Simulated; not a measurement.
# KAsF6 (R-3):H_i (−1), local modes and isotope shifts

Aim: the vibrational modes that H_i brings to KAsF6 (R-3) at charge −1. Model: a cell of 64 host atoms with 1 H put in, relaxed beforehand.

Method: plane-wave PAW DFT, PBEsol; finite-displacement force constants among the atoms nearest to a defect, the others at rest.

**1. The structure**

The cell holds 65 atoms: 8 K, 8 As, 48 F and 1 H. Its edges and angles: a = 9.871 Å, b = 9.871 Å, c = 9.871 Å, α = 98.2°, β = 98.2°, γ = 98.2°. It derives from KAsF6 (space group R-3). Nearest the centre at fractional (0.318, 0.282, 0.562): F14 at 0.44 Å, H65 at 1.37 Å, K9 at 2.47 Å, F16 at 2.50 Å, F11 at 2.76 Å, As58 at 2.79 Å, F4 at 2.82 Å, F7 at 2.84 Å. The cell carries charge −1.

The cell's shortest repeat is 9.9 Å.

**2. Vibrational modes, charge −1**

Displacing only the atoms next to the defect is far cheaper than the whole cell and serves for modes that stay there; each atom costs up to six self-consistent solves.

The 8 atoms nearest to the defect's starting centre are displaced in turn, the others stay at rest.

phon.qm1/input.yaml

```yaml
crystal:
  lattice:
    - [7.45954646, 4.30677116, 4.82164647]
    - [-7.45954646, 4.30677116, 4.82164647]
    - [0.0, -8.61354232, 4.82164647]
  atoms:
    - { symbol: K, position: [0.29023871718, 0.29169810405, 0.24792371272] }
    - { symbol: As, position: [0.00339575988, 0.00437615583, 0.00329138646] }
    - { symbol: F, position: [0.15152714973, 0.46835109833, 0.10639946675] }
    - { symbol: F, position: [0.07108146755, 0.11683458337, 0.40988622194] }
    - { symbol: F, position: [0.05924276802, 0.40270973101, 0.36901347405] }
    - { symbol: F, position: [0.39988104479, 0.35695833737, 0.03120688594] }
    - { symbol: F, position: [0.36189668066, 0.04044447001, 0.39178415791] }
    - { symbol: F, position: [0.46171934257, 0.11015777881, 0.14374958072] }
    - { symbol: K, position: [0.24093091724, 0.24241877851, 0.78220143022] }
    - { symbol: As, position: [-0.01521792486, -0.01183064626, 0.49283189863] }
    - { symbol: F, position: [0.14633256941, 0.47268235553, 0.62382844043] }
    - { symbol: F, position: [0.1213699144, 0.1533183292, 0.99155987047] }
    - { symbol: F, position: [0.03372472861, 0.38733219771, 0.86182633739] }
    - { symbol: F, position: [0.28068393683, 0.26982883032, 0.5289957187] }
    - { symbol: F, position: [0.36899212486, 0.04384501603, 0.89125320549] }
    - { symbol: F, position: [0.47120020168, 0.11844272919, 0.6427361141] }
    - { symbol: K, position: [0.26099652077, 0.73896090895, 0.26519385029] }
    - { symbol: As, position: [0.00528732441, 0.50416506666, 0.00317278808] }
    - { symbol: F, position: [0.12980271695, 0.9614670176, 0.12513944488] }
    - { symbol: F, position: [0.12050137262, 0.65240345635, 0.47717039494] }
    - { symbol: F, position: [0.00990963645, 0.86200946935, 0.36036678897] }
    - { symbol: F, position: [0.39200084277, 0.86168973558, 0.03464459491] }
    - { symbol: F, position: [0.35951446857, 0.55066825484, 0.37880844618] }
    - { symbol: F, position: [0.46564205541, 0.60744150521, 0.1329144811] }
    - { symbol: K, position: [0.27849959579, 0.7427422163, 0.74780680229] }
    - { symbol: As, position: [0.01057727489, 0.50740462547, 0.5062939971] }
    - { symbol: F, position: [0.14412302888, 0.97862809274, 0.59029024826] }
    - { symbol: F, position: [0.11182585509, 0.63960673622, 0.95441750479] }
    - { symbol: F, position: [0.06552248645, 0.90993557729, 0.86817012204] }
    - { symbol: F, position: [0.38928426911, 0.8690889238, 0.54497663391] }
    - { symbol: F, position: [0.35807355553, 0.53251771167, 0.88574998353] }
    - { symbol: F, position: [0.48082313287, 0.64435446183, 0.65919469196] }
    - { symbol: K, position: [0.74199522599, 0.26498213778, 0.25926665235] }
    - { symbol: As, position: [0.50591530678, 0.00374111008, 0.00508737816] }
    - { symbol: F, position: [0.64849558716, 0.46623067287, 0.09783589853] }
    - { symbol: F, position: [0.6129532346, 0.14037599521, 0.45984503493] }
    - { symbol: F, position: [0.5536580936, 0.38673977789, 0.34637858522] }
    - { symbol: F, position: [0.90040166804, 0.36755363923, 0.05215792019] }
    - { symbol: F, position: [0.8303278226, 0.00611033943, 0.39259893397] }
    - { symbol: F, position: [0.94211167652, 0.10192498773, 0.13590042135] }
    - { symbol: K, position: [0.74787851579, 0.27312636938, 0.73699226869] }
    - { symbol: As, position: [0.50215290663, 0.003657006, 0.50246295928] }
    - { symbol: F, position: [0.67693250234, 0.47844194559, 0.62930345825] }
    - { symbol: F, position: [0.61830225468, 0.14647177171, 0.97503258616] }
    - { symbol: F, position: [0.53943406719, 0.39135721813, 0.84992030071] }
    - { symbol: F, position: [0.90152067368, 0.36089061908, 0.53367818435] }
    - { symbol: F, position: [0.87910270741, 0.04913491168, 0.87979743499] }
    - { symbol: F, position: [0.96513067583, 0.12019676285, 0.62313660558] }
    - { symbol: K, position: [0.73115007622, 0.72958866337, 0.2639843197] }
    - { symbol: As, position: [0.50448565186, 0.50092132264, -0.00881231908] }
    - { symbol: F, position: [0.64103121086, 0.9630250065, 0.11861061103] }
    - { symbol: F, position: [0.61881317466, 0.64155328749, 0.464908681] }
    - { symbol: F, position: [0.53422449042, 0.88842766345, 0.36263851984] }
    - { symbol: F, position: [0.88712332354, 0.85666312424, 0.0144496263] }
    - { symbol: F, position: [0.87433658623, 0.54266559184, 0.3892159456] }
    - { symbol: F, position: [0.97725643337, 0.6192847166, 0.14453749411] }
    - { symbol: K, position: [0.742718693, 0.74017051023, 0.74423069784] }
    - { symbol: As, position: [0.50645078448, 0.50053679606, 0.51145866464] }
    - { symbol: F, position: [0.64291684413, 0.96528579584, 0.61048673281] }
    - { symbol: F, position: [0.60853682682, 0.64400881964, 0.95375275659] }
    - { symbol: F, position: [0.54884343783, 0.8986797241, 0.86539183302] }
    - { symbol: F, position: [0.89724665495, 0.86138993063, 0.56790257732] }
    - { symbol: F, position: [0.86046177079, 0.53892760976, 0.89889183976] }
    - { symbol: F, position: [0.96287699623, 0.61184526811, 0.64339051289] }
    - { symbol: H, position: [0.19751349981, 0.20572418717, 0.48408382749] }
  host:
    repeats: [2, 2, 2]
    atoms:
      - { symbol: K, position: [0.5, 0.5, 0.5] }
      - { symbol: As, position: [0.0, 0.0, 0.0] }
      # ... 6 more atoms of the perfect host
total_charge: -1
basis:
  ecutwfc: 420
  xc_grid: 2
hamiltonian:
  xc: pbesol
kpoints:
  mp_grid: { grid: [1, 1, 1] }
scf:
  occupations: { method: fermi_dirac, width: 0.01 }
  max_iter: 80
output: {}
checkpoint:
  read: "../qm1.relax_smeared.run"
  write: "../phon.qm1.run"
  compress: false
  write_wavefunctions: false
  write_every: 100000
phonons:
  supercell: [1, 1, 1]
  displaced_sites: [3, 6, 8, 10, 13, 15, 57, 64]
```

Launch:

```
$ dft run input.yaml --threads 4 --pin off --max-ram 7536MiB --backend cpu --events-out ev --progress --plain --runs-dir out
```

Numbers of over 12 decimals in the logs are rounded to 6 here.

The program printed:

```text
[... repeated set-up lines and file paths are left out, and long positions are rounded to six places ...]
Engine: dft, aarch64-unknown-linux-gnu
Pseudopotentials: kind: paw
Pseudopotential: K, paw, valence charge 9, recommended cutoff 420 eV (normal), K.paw
Pseudopotential: As, paw, valence charge 15, recommended cutoff 420 eV (normal), As.paw
Pseudopotential: F, paw, valence charge 7, recommended cutoff 420 eV (normal), F.paw
Pseudopotential: H, paw, valence charge 1, recommended cutoff 420 eV (normal), H.paw
Functional definition: PBEsol
  exchange = pbesol_x
  correlation = pbesol_c
Crystal: 65 atoms, lattice volume = 929.417 Å³
Basis set: ecut = 420 eV, 18215 PW (Γ), exchange–correlation on 144×144×144 points (8 copies of the dense FFT grid, shifted against one another)
Bands: 330, of which v1, the nominal top of the filled ones, is band 265 counted from 1 (264 counted from 0)
Symmetry: 1 space group operations
k-points: 1
Non-local potential: K, projectors of the file, l = 0: 3, l = 1: 2, l = 2: 2
Non-local potential: As, projectors of the file, l = 0: 2, l = 1: 2, l = 2: 3, l = 3: 1
Non-local potential: F, projectors of the file, l = 0: 2, l = 1: 2, l = 2: 1
Non-local potential: H, projectors of the file, l = 0: 2, l = 1: 1
PAW form: soft (Blöchl's): semilocal exchange-correlation on the pseudo side does not see the compensation charge
PAW frozen core: K, regenerated for the run's functional, and the local potential with it (the file was generated under x = pbe(κ = 0.804, μ = 0.219515), c = pbe(β = 0.066725))
PAW frozen core: As, regenerated for the run's functional, and the local potential with it (the file was generated under x = pbe(κ = 0.804, μ = 0.219515), c = pbe(β = 0.066725))
PAW frozen core: F, regenerated for the run's functional, and the local potential with it (the file was generated under x = pbe(κ = 0.804, μ = 0.219515), c = pbe(β = 0.066725))
PAW one-centre angular grid: K, 110 points (default); XC on 64 Gauss nodes
PAW one-centre angular grid: As, 590 points (default); XC on 64 Gauss nodes
PAW one-centre angular grid: F, 110 points (default); XC on 64 Gauss nodes
PAW one-centre angular grid: H, 110 points (default); XC on 64 Gauss nodes
Initial density: read from a saved state, or passed on in memory by an earlier SCF of this step, an earlier step, the calling program or the single point that the run made first
Stability of the state it starts from, as read at its close in the unpolarized treatment: not read negative (Ritz values of 1 − χ₀K, real part plus size of imaginary part, from 1.0 to 1.2, by its mixing steps under no symmetry)
Initial wavefunctions: those read from a saved state, or passed on in memory by an earlier step or the calling program
Functional: x = pbesol(κ = 0.804, μ = 0.123457), c = pbesol(β = 0.046)
iter 1 solved again at ethr=1.17e-11 eV; its pass at ethr=3.10e-3 eV (dr2=6.18e-8 eV) is discarded
SCF iter   1: F=—  HF=-89087.489375 eV  |F-HF|=—  |Δ(HF+E_count)|=         —  Δρ=2.48e-6  dr2=6.18e-8  ethr=1.17e-11  ⟨swp⟩=1.0  Hψ=917  notcnv=0
preconditioner: auto → Resta (q_TF=auto, 2.484 Å⁻¹)  ε∞=2.9  [insulator: Δε(μ)=2.072 eV  Ē_g=18.607 eV  σ=0.010 eV  W_gap=1.00  n_scr=230 (ndim 8)  ℏωp=25.8 eV  f_vac=0.200  D(μ)=0.00/eV (n_scr^D=0)  ε∞_Penn≈2.9]
SCF iter   2: F=—  HF=-89087.489375 eV  |F-HF|=—  |Δ(HF+E_count)|=   2.95e-8  Δρ=1.30e-6  dr2=2.60e-8  ethr=1.17e-11  ⟨swp⟩=3.0  Hψ=546  notcnv=0
SCF iter   3: F=—  HF=-89087.489375 eV  |F-HF|=—  |Δ(HF+E_count)|=   2.59e-8  Δρ=1.27e-6  dr2=1.05e-8  ethr=4.91e-12  ⟨swp⟩=2.0  Hψ=543  notcnv=0
SCF iter   4: F=—  HF=-89087.489375 eV  |F-HF|=—  |Δ(HF+E_count)|=  9.31e-10  Δρ=1.58e-7  dr2=1.87e-10  ethr=1.98e-12  ⟨swp⟩=3.0  Hψ=529  notcnv=0
SCF iter   5: F=-89087.489375 eV  HF=-89087.489375 eV  |F-HF|=2.91e-11  |Δ(HF+E_count)|=  2.18e-10  Δρ=7.04e-8  dr2=3.07e-11  ethr=1.00e-12  ⟨swp⟩=4.0  Hψ=1032  notcnv=0
[...]
SCF 8 converged in 9 iterations: F = -89087.489324 eV  dr2 = 3.36e-12
[...]
SCF 9 converged in 5 iterations: F = -89087.489329 eV  dr2 = 3.07e-12
[...]
SCF 10 converged in 9 iterations: F = -89087.489356 eV  dr2 = 1.46e-12
[...]
SCF 11 converged in 5 iterations: F = -89087.489353 eV  dr2 = 2.42e-12
[...]
SCF 12 converged in 9 iterations: F = -89087.489338 eV  dr2 = 2.09e-12
[...]
SCF 13 converged in 5 iterations: F = -89087.489343 eV  dr2 = 2.72e-12
[...]
SCF 14 converged in 9 iterations: F = -89087.489365 eV  dr2 = 9.46e-13
[...]
SCF 45 converged in 5 iterations: F = -89087.489326 eV  dr2 = 2.55e-12
[...]
SCF 46 converged in 10 iterations: F = -89087.489313 eV  dr2 = 4.29e-12
[...]
SCF 47 converged in 5 iterations: F = -89087.489299 eV  dr2 = 1.74e-12
[...]
SCF 48 converged in 10 iterations: F = -89087.489310 eV  dr2 = 4.84e-12
[...]
SCF 49 converged in 5 iterations: F = -89087.489303 eV  dr2 = 1.59e-12
SCF converged after 5 iterations
Free energy (F): -89087.489375 eV
Harris-Foulkes:  -89087.489375 eV  (|F-HF|=2.91e-11)
Internal energy: -89087.489375 eV  (E = F + TS)
E sigma→0 (E₀):  -89087.489375 eV
Fermi energy:    4.754382 eV
--- Per-component energies (eV) ---
  E_band       = -5935.037734
  E_kinetic    = 12773.556013
  E_local      = -58467.874866  (includes V_loc(G=0)·N_el)
  E_nonlocal   = -1631.503097
  E_hartree    = 24925.907600
  E_xc         = -5462.298446
  E_vxc        = -6801.768147  (∫ρ·V_xc dr)
  E_paw        = -29803.911457  (= ΣΔE_a)
  E_vpaw       = -1659.358756  (= ΣTr[D̂ρ^β])
  E_aug_tail   = 0.096347  (compensation charges beyond the density's cutoff)
  E_ewald      = -31432.093227
  E_core_change = 10.631757  (= ΣΔE_core)
  E_smearing   = -0.000000  (= −TS)
  E_closure    = 0.000000  (closes the sum)
  E_deformation_potential = -11.032869  (in the stress; not in F)
  Σ components = -89087.489375   (vs F -89087.489375, Δ=0.00e0)
--- Forces (eV/Å), atoms counted from 1 ---
  atom   1  K     -0.00069385     0.00012738    -0.00103772
  atom   2  As     0.00269394    -0.00167875    -0.00207016
  [... 1 atom left out ...]
  atom   4  F     -0.00199887     0.00144969     0.00488435
  [... 2 atoms left out ...]
  atom   7  F      0.00347161    -0.00047043     0.00000527
  [... 1 atom left out ...]
  atom   9  K      0.00039005     0.00056415    -0.00033522
  [... 1 atom left out ...]
  atom  11  F     -0.00109547     0.00052267    -0.00103890
  [... 2 atoms left out ...]
  atom  14  F      0.00138524     0.00134775     0.00549880
  [... 1 atom left out ...]
  atom  16  F      0.00160721     0.00180730    -0.00021216
  [... 28 atoms left out ...]
  atom  45  F     -0.00018382     0.00067529     0.00017127
  [... 12 atoms left out ...]
  atom  58  As    -0.00159789     0.00279514     0.00138215
  [... 6 atoms left out ...]
  atom  65  H     -0.00124889    -0.00209953    -0.00522337
  max |Σ_I F_I| component: 2.31e-6 eV/Å
--- Band table (eV) ---
  k-point 0: bands = ["-35.0454", "-35.0291", "-34.8885", "-34.8878", [... 322 left out ...] "13.3925", "13.4264", "13.4641", "13.4722"]
--- Phonons: 48 displaced members + reference (amplitude 0.0025 Å, Σ member SCF iterations 343) ---
  symmetry images taken by strict's conditions (phonons.symmetry_images: auto; settled by no image being taken that strict refuses)
  force constants formed among 8 of 65 sites (F 3, F 6, K 8, F 10, F 13, F 15, As 57, H 64); the other 57 at rest. The modes move the named sites alone.
  the frequencies, the zero-point energy and the sums are of the block with the acoustic sum rule laid on its rows. Row sums over every site: 1.9e-4 eV/Å² at the most
  transpose residual: 4.8e-4 eV/Å²
  largest component of a force at the reference: 5.5e-3 eV/Å on a named site, 8.2e-3 eV/Å on a site at rest
  frequencies among the named sites at Γ of the cell (cm⁻¹): 79.78 88.14 113.98 138.04 173.06 186.46 208.40 228.23 240.40 242.28 253.57 258.66 270.10 270.95 301.94 306.39 389.31 527.14 558.61 577.15 583.48 614.95 962.71 3244.92
  unstable modes among the named sites: 0
  frequencies as built, with no sum rule (cm⁻¹): 79.78 88.14 113.97 138.04 173.05 186.45 208.40 228.23 240.40 242.28 253.57 258.66 270.10 270.94 301.94 306.39 389.31 527.14 558.61 577.15 583.48 614.96 962.72 3244.92
  zero-point energy: 0.670670 eV/cell   skipped modes (ω ≤ 0): 0
  not written: the harmonic force-constant file, the file of eigenvectors (these modes' are written with the force constants), the density of states and the dispersion, which are of every site
```

It took 4.9 min on 4 threads of Arm Neoverse V2, shared host; peak memory 1.3 GiB; 19 min of CPU time.

Reading the cycles: dr2 is the Hartree energy of the density residual (eV), the measure of convergence; HF is the Harris–Foulkes estimate of the energy, which meets the free energy F at convergence.

Frequencies (cm⁻¹): 80, 88, 114, 138, 173, 186, 208, 228, 240, 242, 254, 259, 270, 271, 302, 306, 389, 527, 559, 577, 583, 615, 963, 3245.

The highest modes, neighbours within 0.3 cm⁻¹ together, with the atoms that hold the largest share of the mass-weighted motion:

```
mode (cm⁻¹)  modes     mostly on  share
       3245      1           H65   0.95
        963      1           H65   0.98
        615      1           H65   0.78
        583      1     3 F atoms   0.94
        577      1           F11   0.87
        559      1     3 F atoms   0.94
        527      1            F4   0.90
        389      1     2 F atoms   0.97
        306      1  As58 and 2 F   0.98
        302      1          As58   0.51
        271      1     3 F atoms   0.93
        270      1           F11   0.82
```

Displacements in the mode at 3245 cm⁻¹, the longest set to 1:

```csv
atom,x,y,z
H65,-0.14,-0.25,-0.96
F14,0.01,0.01,0.05
```

The same force constants with one atom's mass changed (harmonic; one of equivalent atoms and modes; a selection: the three modes with most weight on each atom were tried, and rows pass where the shift fits the atom's share). 0.113 u is the muon, whose zero-point motion makes the harmonic value poor.

| atom | mass (u) | new mass (u) | mode (cm⁻¹) | with the new mass (cm⁻¹) | old over new |
| --- | --- | --- | --- | --- | --- |
| H65 | 1.008 | 0.113 | 3245 | 9451 | 0.343 |
| H65 | 1.008 | 0.113 | 963 | 2842 | 0.339 |
| H65 | 1.008 | 2.014 | 3245 | 2355 | 1.378 |
| H65 | 1.008 | 2.014 | 963 | 691 | 1.393 |
| H65 | 1.008 | 3.016 | 3245 | 1972 | 1.646 |
| H65 | 1.008 | 3.016 | 963 | 581 | 1.657 |

**3. Outcome**

* atoms displaced: 8
* highest modes: 3245, 963, 615, 583 cm⁻¹
* highest mode lies on: H65, share 0.95

In words: The highest mode among the displaced atoms lies at 3245 cm⁻¹, with a share of 0.95 on H65. More than 3 % above the host's highest zone-centre mode (708 cm⁻¹, from a linear-response run of the host's unit cell, which may be at another functional or a lower cutoff, so it is good to some per cent) lie 3245 cm⁻¹ (H65), 963 cm⁻¹ (H65). A mode above the host's spectrum can't spread into the crystal, and holding atoms can only lower the highest mode, so that one is local unless the host has higher modes off the zone centre. In the relaxed cell the nearest neighbours of H65 are F14 at 0.97 Å, F4 at 1.45 Å and F7 at 2.62 Å. Whether the electrons beyond those of H⁺ bind to the hydrogen or fill the cell's lowest conduction state wasn't tested here; in the second case these are the modes of H⁺ beside free electrons. Deuterium moves the 3245 cm⁻¹ mode to 2355 cm⁻¹, a ratio of 1.378 against √2 = 1.414 for a hydrogen on a fixed wall. These values are harmonic: anharmonicity lowers a free stretch of hydrogen by some per cent, and for hydrogen in a short hydrogen bond or a bridge it is much larger. Limits: harmonic modes at zero temperature, the far atoms held, one cell of 65 atoms sampled at the zone centre, and PBEsol's own bond lengths, which move frequencies by a few per cent.

[Logs are printed without paths, hosts, clocks, repeated set-up lines and the standing remarks that a program may print on its own settings, such as how far it seeks lower states.]

[Hosts, paths, dates, database ids (printed as entryN), source tags and the programs' standing remarks are cut or masked in the printed files.]

[For some hosts the program warned that the k-mesh of the response run may be too coarse for force constants and the static dielectric constant; such warnings are not shown here.]
